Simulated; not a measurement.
## Sr_Sc in Sc2Si2O7 (C2/m), charge −1

Wanted: the geometry of Sr_Sc at charge −1 in Sc2Si2O7 (C2/m), and the states that it brings. We take a cell of 88 host atoms with 1 Sc taken out and 1 Sr put in.

Program: an electronic-structure code. Level of theory: plane-wave PAW DFT, PBEsol; relaxation and single points of a defect supercell at fixed charge in a uniform background. Results are calculated unless marked as measured.

### Step 1. Starting point

The cell holds 88 atoms: 15 Sc, 16 Si, 56 O and 1 Sr. Cell: a = 10.679 Å, b = 10.679 Å, c = 9.390 Å, α = 97.6°, β = 97.6°, γ = 105.3°. It derives from Sc2Si2O7 (space group C2/m). Nearest the centre at fractional (0.655, 0.345, 0.500): Sr56 at 0.00 Å, O5 at 2.07 Å, O83 at 2.07 Å, O65 at 2.09 Å, O55 at 2.09 Å, O52 at 2.17 Å, O62 at 2.17 Å, Sc57 at 3.23 Å. The cell carries charge −1.

The host's dielectric constants go in as inputs: principal values (3.42, 3.63, 3.74) for the electrons alone, principal values (9.15, 10.01, 12.25) with the ions, computed on the host (DFPT, PBEsol).

The cell's shortest repeat is 9.4 Å.

### Step 2. Relaxing the atoms, PBEsol

Random displacements of about 0.08 Å break the site symmetry at the start, so that the relaxation can reach a distorted minimum if there is one. Forces are taken at the zone centre alone. The cell holds 1 electron more than the neutral one, with a uniform background that keeps it neutral on the whole.

Contents of qm1.relax/input.yaml:

```yaml
crystal:
  lattice:
    - [6.47940647, -8.4892219, -0.00147621]
    - [6.47940647, 8.4892219, -0.00147621]
    - [-2.05694992, 0.0, 9.16228642]
  atoms:
    - { symbol: Sc, position: [0.15477578, 0.34522422, 0.0] }
    - { symbol: Sc, position: [0.34522422, 0.15477578, 0.0] }
    - { symbol: Si, position: [0.11304912, 0.11304912, 0.20363986] }
    - { symbol: Si, position: [0.38695088, 0.38695088, 0.29636014] }
    - { symbol: O, position: [0.46119842, 0.30237877, 0.39406996] }
    - { symbol: O, position: [0.19762123, 0.03880158, 0.10593004] }
    - { symbol: O, position: [0.03880158, 0.19762123, 0.10593004] }
    - { symbol: O, position: [0.30237877, 0.46119842, 0.39406996] }
    - { symbol: O, position: [0.0, 0.0, 0.25] }
    - { symbol: O, position: [0.30154538, 0.30154538, 0.13928552] }
    - { symbol: O, position: [0.19845462, 0.19845462, 0.36071448] }
    - { symbol: Sc, position: [0.15477578, 0.34522422, 0.5] }
    - { symbol: Sc, position: [0.34522422, 0.15477578, 0.5] }
    - { symbol: Si, position: [0.11304912, 0.11304912, 0.70363986] }
    - { symbol: Si, position: [0.38695088, 0.38695088, 0.79636014] }
    - { symbol: O, position: [0.46119842, 0.30237877, 0.89406996] }
    - { symbol: O, position: [0.19762123, 0.03880158, 0.60593004] }
    - { symbol: O, position: [0.03880158, 0.19762123, 0.60593004] }
    - { symbol: O, position: [0.30237877, 0.46119842, 0.89406996] }
    - { symbol: O, position: [0.0, 0.0, 0.75] }
    - { symbol: O, position: [0.30154538, 0.30154538, 0.63928552] }
    - { symbol: O, position: [0.19845462, 0.19845462, 0.86071448] }
    - { symbol: Sc, position: [0.15477578, 0.84522422, 0.0] }
    - { symbol: Sc, position: [0.34522422, 0.65477578, 0.0] }
    - { symbol: Si, position: [0.11304912, 0.61304912, 0.20363986] }
    - { symbol: Si, position: [0.38695088, 0.88695088, 0.29636014] }
    - { symbol: O, position: [0.46119842, 0.80237877, 0.39406996] }
    - { symbol: O, position: [0.19762123, 0.53880158, 0.10593004] }
    - { symbol: O, position: [0.03880158, 0.69762123, 0.10593004] }
    - { symbol: O, position: [0.30237877, 0.96119842, 0.39406996] }
    - { symbol: O, position: [0.0, 0.5, 0.25] }
    - { symbol: O, position: [0.30154538, 0.80154538, 0.13928552] }
    - { symbol: O, position: [0.19845462, 0.69845462, 0.36071448] }
    - { symbol: Sc, position: [0.15477578, 0.84522422, 0.5] }
    - { symbol: Sc, position: [0.34522422, 0.65477578, 0.5] }
    - { symbol: Si, position: [0.11304912, 0.61304912, 0.70363986] }
    - { symbol: Si, position: [0.38695088, 0.88695088, 0.79636014] }
    - { symbol: O, position: [0.46119842, 0.80237877, 0.89406996] }
    - { symbol: O, position: [0.19762123, 0.53880158, 0.60593004] }
    - { symbol: O, position: [0.03880158, 0.69762123, 0.60593004] }
    - { symbol: O, position: [0.30237877, 0.96119842, 0.89406996] }
    - { symbol: O, position: [0.0, 0.5, 0.75] }
    - { symbol: O, position: [0.30154538, 0.80154538, 0.63928552] }
    - { symbol: O, position: [0.19845462, 0.69845462, 0.86071448] }
    - { symbol: Sc, position: [0.65477578, 0.34522422, 0.0] }
    - { symbol: Sc, position: [0.84522422, 0.15477578, 0.0] }
    - { symbol: Si, position: [0.61304912, 0.11304912, 0.20363986] }
    - { symbol: Si, position: [0.88695088, 0.38695088, 0.29636014] }
    - { symbol: O, position: [0.96119842, 0.30237877, 0.39406996] }
    - { symbol: O, position: [0.69762123, 0.03880158, 0.10593004] }
    - { symbol: O, position: [0.53880158, 0.19762123, 0.10593004] }
    - { symbol: O, position: [0.80237877, 0.46119842, 0.39406996] }
    - { symbol: O, position: [0.5, 0.0, 0.25] }
    - { symbol: O, position: [0.80154538, 0.30154538, 0.13928552] }
    - { symbol: O, position: [0.69845462, 0.19845462, 0.36071448] }
    - { symbol: Sr, position: [0.65477578, 0.34522422, 0.5] }
    - { symbol: Sc, position: [0.84522422, 0.15477578, 0.5] }
    - { symbol: Si, position: [0.61304912, 0.11304912, 0.70363986] }
    - { symbol: Si, position: [0.88695088, 0.38695088, 0.79636014] }
    - { symbol: O, position: [0.96119842, 0.30237877, 0.89406996] }
    - { symbol: O, position: [0.69762123, 0.03880158, 0.60593004] }
    - { symbol: O, position: [0.53880158, 0.19762123, 0.60593004] }
    - { symbol: O, position: [0.80237877, 0.46119842, 0.89406996] }
    - { symbol: O, position: [0.5, 0.0, 0.75] }
    - { symbol: O, position: [0.80154538, 0.30154538, 0.63928552] }
    - { symbol: O, position: [0.69845462, 0.19845462, 0.86071448] }
    - { symbol: Sc, position: [0.65477578, 0.84522422, 0.0] }
    - { symbol: Sc, position: [0.84522422, 0.65477578, 0.0] }
    - { symbol: Si, position: [0.61304912, 0.61304912, 0.20363986] }
    - { symbol: Si, position: [0.88695088, 0.88695088, 0.29636014] }
    - { symbol: O, position: [0.96119842, 0.80237877, 0.39406996] }
    - { symbol: O, position: [0.69762123, 0.53880158, 0.10593004] }
    - { symbol: O, position: [0.53880158, 0.69762123, 0.10593004] }
    - { symbol: O, position: [0.80237877, 0.96119842, 0.39406996] }
    - { symbol: O, position: [0.5, 0.5, 0.25] }
    - { symbol: O, position: [0.80154538, 0.80154538, 0.13928552] }
    - { symbol: O, position: [0.69845462, 0.69845462, 0.36071448] }
    - { symbol: Sc, position: [0.65477578, 0.84522422, 0.5] }
    - { symbol: Sc, position: [0.84522422, 0.65477578, 0.5] }
    - { symbol: Si, position: [0.61304912, 0.61304912, 0.70363986] }
    - { symbol: Si, position: [0.88695088, 0.88695088, 0.79636014] }
    - { symbol: O, position: [0.96119842, 0.80237877, 0.89406996] }
    - { symbol: O, position: [0.69762123, 0.53880158, 0.60593004] }
    - { symbol: O, position: [0.53880158, 0.69762123, 0.60593004] }
    - { symbol: O, position: [0.80237877, 0.96119842, 0.89406996] }
    - { symbol: O, position: [0.5, 0.5, 0.75] }
    - { symbol: O, position: [0.80154538, 0.80154538, 0.63928552] }
    - { symbol: O, position: [0.69845462, 0.69845462, 0.86071448] }
  host:
    repeats: [2, 2, 2]
    atoms:
      - { symbol: Sc, position: [0.30955155, 0.69044845, 0.0] }
      - { symbol: Sc, position: [0.69044845, 0.30955155, 0.0] }
      # ... 9 more atoms of the perfect host
total_charge: -1
basis:
  ecutwfc: 420
  xc_grid: 2
hamiltonian:
  xc: pbesol
kpoints:
  mp_grid: { grid: [1, 1, 1] }
scf:
  occupations: { method: fixed }
  max_iter: 60
output:
  forces: true
  charged_corrections:
    epsilon: [[3.73, 0.0, 0.05], [0.0, 3.63, 0.0], [0.05, 0.0, 3.43]]
    static_epsilon: [[12.14, 0.0, -0.56], [0.0, 10.01, 0.0], [-0.56, 0.0, 9.26]]
    defect_position: [0.654838, 0.345162, 0.5]
relax:
  f_tol: 0.02
  max_steps: 80
  random_displacement: { amplitude: 0.08, seed: 6617 }
checkpoint:
  write: "../qm1.relax.run"
  compress: false
  write_wavefunctions: true
  write_every: 100000
```

On the command line:

```
$ dft run input.yaml --threads 4 --pin off --max-ram 6594MiB --backend cpu --events-out ev --progress --plain --runs-dir out
```

Numbers of over 12 decimals in the logs are rounded to 6 here.

The program printed:

```text
[... repeated set-up lines and file paths are left out, and long positions are rounded to six places ...]
Engine: dft, aarch64-unknown-linux-gnu
Pseudopotentials: kind: paw
Pseudopotential: Sc, paw, valence charge 11, recommended cutoff 420 eV (normal), Sc.paw
Pseudopotential: Si, paw, valence charge 4, recommended cutoff 420 eV (normal), Si.paw
Pseudopotential: O, paw, valence charge 6, recommended cutoff 420 eV (normal), O.paw
Pseudopotential: Sr, paw, valence charge 10, recommended cutoff 420 eV (normal), Sr.paw
Functional definition: PBEsol
  exchange = pbesol_x
  correlation = pbesol_c
Crystal: 88 atoms, lattice volume = 1007.894 Å³
Basis set: ecut = 420 eV, 19713 PW (Γ), exchange–correlation on 144×144×128 points (8 copies of the dense FFT grid, shifted against one another)
Bands: 376, of which v1, the nominal top of the filled ones, is band 288 counted from 1 (287 counted from 0)
Symmetry: 1 space group operations
k-points: 1
Non-local potential: Sc, projectors of the file, l = 0: 3, l = 1: 2, l = 2: 3, l = 3: 1
Non-local potential: Si, projectors of the file, l = 0: 2, l = 1: 2, l = 2: 2
Non-local potential: O, projectors of the file, l = 0: 2, l = 1: 2, l = 2: 1
Non-local potential: Sr, projectors of the file, l = 0: 3, l = 1: 2, l = 2: 2
PAW form: soft (Blöchl's): semilocal exchange-correlation on the pseudo side does not see the compensation charge
PAW frozen core: Sc, regenerated for the run's functional, and the local potential with it (the file was generated under x = pbe(κ = 0.804, μ = 0.219515), c = pbe(β = 0.066725))
PAW frozen core: Si, regenerated for the run's functional, and the local potential with it (the file was generated under x = pbe(κ = 0.804, μ = 0.219515), c = pbe(β = 0.066725))
PAW frozen core: O, regenerated for the run's functional, and the local potential with it (the file was generated under x = pbe(κ = 0.804, μ = 0.219515), c = pbe(β = 0.066725))
PAW frozen core: Sr, regenerated for the run's functional, and the local potential with it (the file was generated under x = pbe(κ = 0.804, μ = 0.219515), c = pbe(β = 0.066725))
PAW one-centre angular grid: Sc, 590 points (default); XC on 64 Gauss nodes
PAW one-centre angular grid: Si, 110 points (default); XC on 64 Gauss nodes
PAW one-centre angular grid: O, 110 points (default); XC on 64 Gauss nodes
PAW one-centre angular grid: Sr, 110 points (default); XC on 64 Gauss nodes
Initial density: superposition of atomic densities (neutral atoms scaled as one to the charged cell's electrons: chi_scale 0, normalization atom), corrected by the library's trained network
Initial wavefunctions: pseudopotential atomic-orbital guess
Functional: x = pbesol(κ = 0.804, μ = 0.123457), c = pbesol(β = 0.046)
SCF iter   1: F=—  HF=-76637.890011 eV  |F-HF|=—  |Δ(HF+E_count)|=         —  Δρ=1.69e-2  dr2=2.22e0  ethr=1.77e-3  ⟨swp⟩=4.0  Hψ=1269  notcnv=0  defer=83
preconditioner: auto → Resta (q_TF=auto, 2.485 Å⁻¹)  ε∞=4.0  [insulator: Δε(μ)=3.648 eV  Ē_g=15.862 eV  n_scr=262 (ndim 8)  ℏωp=27.3 eV  f_vac=0.048  ε∞_Penn≈4.0]
SCF iter   2: F=—  HF=-76637.258410 eV  |F-HF|=—  |Δ(HF+E_count)|=   6.32e-1  Δρ=3.48e-3  dr2=1.01e-1  ethr=3.85e-4  ⟨swp⟩=2.0  Hψ=578  notcnv=0  defer=86
SCF iter   3: F=—  HF=-76637.239545 eV  |F-HF|=—  |Δ(HF+E_count)|=   1.89e-2  Δρ=1.44e-3  dr2=2.05e-2  ethr=1.76e-5  ⟨swp⟩=3.0  Hψ=567  notcnv=0  defer=86
SCF iter   4: F=—  HF=-76637.239220 eV  |F-HF|=—  |Δ(HF+E_count)|=   3.26e-4  Δρ=7.15e-4  dr2=5.23e-3  ethr=3.56e-6  ⟨swp⟩=3.0  Hψ=582  notcnv=0  defer=86
SCF iter   5: F=—  HF=-76637.241165 eV  |F-HF|=—  |Δ(HF+E_count)|=   1.95e-3  Δρ=2.47e-4  dr2=6.67e-4  ethr=9.09e-7  ⟨swp⟩=2.0  Hψ=604  notcnv=0  defer=86
SCF iter   6: F=—  HF=-76637.241240 eV  |F-HF|=—  |Δ(HF+E_count)|=   7.47e-5  Δρ=6.32e-5  dr2=4.87e-5  ethr=1.16e-7  ⟨swp⟩=2.0  Hψ=473  notcnv=0  defer=86
SCF iter   7: F=—  HF=-76637.241294 eV  |F-HF|=—  |Δ(HF+E_count)|=   5.41e-5  Δρ=5.50e-5  dr2=2.43e-5  ethr=1.74e-9  ⟨swp⟩=4.0  Hψ=1182  notcnv=0
SCF iter   8: F=-76637.241294 eV  HF=-76637.241293 eV  |F-HF|=6.07e-7  |Δ(HF+E_count)|=   9.46e-7  Δρ=7.80e-6  dr2=5.83e-7  ethr=1.74e-9  ⟨swp⟩=2.0  Hψ=1173  notcnv=0
SCF 1 converged in 8 iterations: F = -76637.241294 eV  dr2 = 5.83e-7
  greatest PAW one-centre occupation: 0.998 electrons in one spin orbital (limit 2), on the Sc atom at site 66 (counted from 0), in its partial waves of l = 0
relax step   1: F+E_penalty+E_count = -76637.24129365 eV  Δ(F+E_penalty+E_count) = +0.000e0 eV  max|allowed force component| = 5.562e0 eV/Å  Δτ_max = 0.0000 Å  (8 SCF iters, dr2 threshold 1.00e-5 eV, accepted)
[... the SCF cycles and remarks between the steps are left out from here to the last step ...]
relax step   2: F+E_penalty+E_count = -76642.43481733 eV  Δ(F+E_penalty+E_count) = -5.194e0 eV  max|allowed force component| = 3.267e0 eV/Å  Δτ_max = 0.1901 Å  (6 SCF iters, dr2 threshold 1.00e-4 eV, accepted)
relax step   3: F+E_penalty+E_count = -76644.87133367 eV  Δ(F+E_penalty+E_count) = -2.437e0 eV  max|allowed force component| = 6.216e-1 eV/Å  Δτ_max = 0.1748 Å  (6 SCF iters, dr2 threshold 1.00e-4 eV, accepted)
relax step   4: F+E_penalty+E_count = -76645.20000309 eV  Δ(F+E_penalty+E_count) = -3.287e-1 eV  max|allowed force component| = 3.542e-1 eV/Å  Δτ_max = 0.2000 Å  (7 SCF iters, dr2 threshold 2.42e-5 eV, accepted)
relax step   5: F+E_penalty+E_count = -76645.28107631 eV  Δ(F+E_penalty+E_count) = -8.107e-2 eV  max|allowed force component| = 3.744e-1 eV/Å  Δτ_max = 0.1380 Å  (7 SCF iters, dr2 threshold 7.84e-6 eV, accepted)
relax step   6: F+E_penalty+E_count = -76645.30143988 eV  Δ(F+E_penalty+E_count) = -2.036e-2 eV  max|allowed force component| = 5.811e-2 eV/Å  Δτ_max = 0.0522 Å  (5 SCF iters, dr2 threshold 4.55e-5 eV, accepted)
SCF iter   1: F=—  HF=-76645.302866 eV  |F-HF|=—  |Δ(HF+E_count)|=         —  Δρ=7.95e-4  dr2=4.31e-3  ethr=8.12e-6  ⟨swp⟩=5.0  Hψ=715  notcnv=0  defer=86
SCF iter   2: F=—  HF=-76645.302079 eV  |F-HF|=—  |Δ(HF+E_count)|=   7.86e-4  Δρ=4.33e-4  dr2=1.32e-3  ethr=7.47e-7  ⟨swp⟩=2.0  Hψ=529  notcnv=0  defer=86
SCF iter   3: F=—  HF=-76645.301805 eV  |F-HF|=—  |Δ(HF+E_count)|=   2.75e-4  Δρ=1.49e-4  dr2=1.68e-4  ethr=2.29e-7  ⟨swp⟩=2.0  Hψ=521  notcnv=0  defer=80
SCF iter   4: F=—  HF=-76645.301722 eV  |F-HF|=—  |Δ(HF+E_count)|=   8.25e-5  Δρ=3.86e-5  dr2=9.65e-6  ethr=2.91e-8  ⟨swp⟩=2.0  Hψ=514  notcnv=0  defer=80
SCF iter   5: F=—  HF=-76645.303096 eV  |F-HF|=—  |Δ(HF+E_count)|=   1.37e-3  Δρ=1.28e-5  dr2=1.40e-6  ethr=1.68e-9  ⟨swp⟩=2.0  Hψ=569  notcnv=0  defer=80
SCF iter   6: F=—  HF=-76645.303096 eV  |F-HF|=—  |Δ(HF+E_count)|=   8.09e-8  Δρ=5.13e-6  dr2=1.98e-7  ethr=2.44e-10  ⟨swp⟩=2.0  Hψ=548  notcnv=0  defer=80
SCF iter   7: F=-76645.303096 eV  HF=-76645.303096 eV  |F-HF|=2.11e-9  |Δ(HF+E_count)|=   4.98e-8  Δρ=2.12e-6  dr2=3.96e-8  ethr=1.74e-11  ⟨swp⟩=4.0  Hψ=1112  notcnv=0
SCF 7 converged in 7 iterations: F = -76645.303096 eV  dr2 = 3.96e-8
relax step   7: F+E_penalty+E_count = -76645.30309595 eV  Δ(F+E_penalty+E_count) = -1.656e-3 eV  max|allowed force component| = 1.664e-2 eV/Å  Δτ_max = 0.0259 Å  (7 SCF iters, accepted)
NSCF: frozen V_eff on 1 k-points
the band table was solved once a step of the walk had ended and its energy, with any forces and stress, was formed, with the checks that follow a solve (1644 applications of the Hamiltonian). They found nothing against the state; [...]
SCF converged after 7 iterations
Free energy (F): -76645.303096 eV
Harris-Foulkes:  -76645.303096 eV  (|F-HF|=2.11e-9)
Internal energy: -76645.303096 eV  (E = F + TS)
E sigma→0 (E₀):  -76645.303096 eV
Fermi energy:    6.307002 eV
--- Per-component energies (eV) ---
  E_band       = -3120.050939
  E_kinetic    = 14864.112080
  E_local      = -35811.226433  (includes V_loc(G=0)·N_el)
  E_nonlocal   = 4489.122641
  E_hartree    = 12672.459377
  E_xc         = -6757.570460
  E_vxc        = -8182.270248  (∫ρ·V_xc dr)
  E_paw        = -33153.532309  (= ΣΔE_a)
  E_vpaw       = -3824.852815  (= ΣTr[D̂ρ^β])
  E_aug_tail   = 0.141686  (compensation charges beyond the density's cutoff)
  E_ewald      = -32953.360493
  E_core_change = 4.550816  (= ΣΔE_core)
  E_smearing   = -0.000000  (= −TS)
  E_closure    = -0.000000  (closes the sum)
  E_deformation_potential = -16.203816  (in the stress; not in F)
  Σ components = -76645.303096   (vs F -76645.303096, Δ=0.00e0)
--- Forces (eV/Å), atoms counted from 1 ---
  atom   1  Sc    -0.00448959     0.00161278     0.00292678
  atom   2  Sc    -0.00978773    -0.00111013    -0.00081906
  [... 2 atoms left out ...]
  atom   5  O      0.00284894    -0.00376918     0.00589267
  [... 42 atoms left out ...]
  atom  48  Si     0.00500101    -0.01389006     0.00450933
  [... 3 atoms left out ...]
  atom  52  O      0.00050673     0.00291270    -0.00052468
  [... 2 atoms left out ...]
  atom  55  O      0.00080274    -0.00527838    -0.00401674
  atom  56  Sr     0.00370784    -0.00467843     0.00353720
  atom  57  Sc     0.00360386    -0.01593234    -0.00100738
  atom  58  Si     0.00072996     0.00051497    -0.00303411
  [... 3 atoms left out ...]
  atom  62  O     -0.00450370     0.00201829     0.00643678
  [... 2 atoms left out ...]
  atom  65  O      0.00182288     0.00130338     0.00551200
  [... 17 atoms left out ...]
  atom  83  O     -0.01018392    -0.00411382    -0.00664023
  [... 5 atoms left out ...]
  max |Σ_I F_I| component: 7.77e-5 eV/Å
--- Charged-cell corrections in eV (Makov–Payne, q = -1.000 e, ε = [[12.140, 0.000, -0.560], [0.000, 10.010, 0.000], [-0.560, 0.000, 9.260]]) ---
  F (periodic)     = -76645.303096  (uncorrected; the corrections below are reported, never added to it)
  E_corr1          = +0.197349  (monopole, q²α_M/2ε̄L, of the cell on which ε is isotropic)
  F Makov-Payne    = -76645.105747  (F + E_corr1; no measured alignment; for a localised charge, not one spread in a band: unchecked)
  no potential alignment in this run, which stands beside a crystal: run the host's input off dft write-host-input, and read the two finished runs by dft place-levels (neither reads a slab, a wire or a sheet, whose cell leaves a vacuum)
--- Band table (eV) ---
  k-point 0: bands = ["-41.1119", "-41.0348", "-41.0167", "-41.0141", [... 368 left out ...] "15.0249", "15.0342", "15.1492", "15.2893"]
--- Relaxed structure (7 steps of the walk, 7 accepted, 0 SCFs on fresh bases) ---
  F+E_penalty+E_count = -76645.30309595 eV   max|allowed force component| = 1.664e-2 eV/Å
  atoms:
    - { symbol: Sc, position: [0.154148, 0.347482, -0.006008] }
    - { symbol: Sc, position: [0.345569, 0.157045, -0.000352] }
    [... 2 atoms left out ...]
    - { symbol: O, position: [0.427634, 0.272202, 0.372380] }
    [... 42 atoms left out ...]
    - { symbol: Si, position: [0.892548, 0.391402, 0.293415] }
    [... 3 atoms left out ...]
    - { symbol: O, position: [0.823469, 0.483714, 0.386820] }
    [... 2 atoms left out ...]
    - { symbol: O, position: [0.702585, 0.192579, 0.354969] }
    - { symbol: Sr, position: [0.641057, 0.358319, 0.500372] }
    - { symbol: Sc, position: [0.841177, 0.158323, 0.500289] }
    - { symbol: Si, position: [0.608134, 0.106722, 0.707206] }
    [... 3 atoms left out ...]
    - { symbol: O, position: [0.515727, 0.175694, 0.613728] }
    [... 2 atoms left out ...]
    - { symbol: O, position: [0.806888, 0.296779, 0.645688] }
    [... 17 atoms left out ...]
    - { symbol: O, position: [0.727117, 0.571835, 0.628322] }
    [... 5 atoms left out ...]
```

The job ended after 55 s (4 threads of Arm Neoverse V2, shared host; peak memory 1.5 GiB; 3.4 min of CPU time).

Relaxation path:

| step | energy less that of the first step (eV) | largest force component (eV/Å) |
| --- | --- | --- |
| 1 | 0.0000 | 5.5618 |
| 2 | -5.1935 | 3.2673 |
| 3 | -7.6300 | 0.6216 |
| 4 | -7.9587 | 0.3542 |
| 5 | -8.0398 | 0.3744 |
| 6 | -8.0601 | 0.0581 |
| 7 | -8.0618 | 0.0166 |

The atoms that moved most (Å, from the sites as typed, ahead of the random displacement, the mean shift of all atoms taken out):

| atom | dx | dy | dz | length |
| --- | --- | --- | --- | --- |
| O5 | -0.364 | 0.028 | -0.202 | 0.417 |
| O83 | 0.363 | 0.029 | 0.202 | 0.417 |
| O62 | -0.303 | 0.009 | 0.069 | 0.311 |
| O52 | 0.302 | 0.011 | -0.069 | 0.310 |
| O64 | -0.016 | -0.247 | 0.168 | 0.299 |
| O31 | 0.016 | -0.243 | -0.168 | 0.296 |
| O75 | -0.028 | -0.212 | 0.183 | 0.281 |
| O86 | 0.028 | -0.206 | -0.182 | 0.276 |

The largest force component ends at 0.0166 eV/Å, within the tolerance of 0.02 eV/Å. The energy fell by 8.06 eV, counted from the randomly displaced start.

Neighbours of Sr56 at the end:

| atom | distance (Å) |
| --- | --- |
| O5 | 2.314 |
| O83 | 2.315 |
| O55 | 2.374 |
| O65 | 2.375 |
| O52 | 2.506 |
| O62 | 2.507 |
| O75 | 3.078 |
| O86 | 3.082 |

[end of part 1 of 3]

[Logs are printed without paths, hosts, clocks, repeated set-up lines and the standing remarks that a program may print on its own settings, such as how far it seeks lower states.]

[Hosts, paths, dates, database ids (printed as entryN), source tags and the programs' standing remarks are cut or masked in the printed files.]

[A defect's name tells the site on which it was built; relaxed atoms can leave that site.]

[For some hosts the program warned that the k-mesh of the response run may be too coarse for force constants and the static dielectric constant; such warnings are not shown here.]
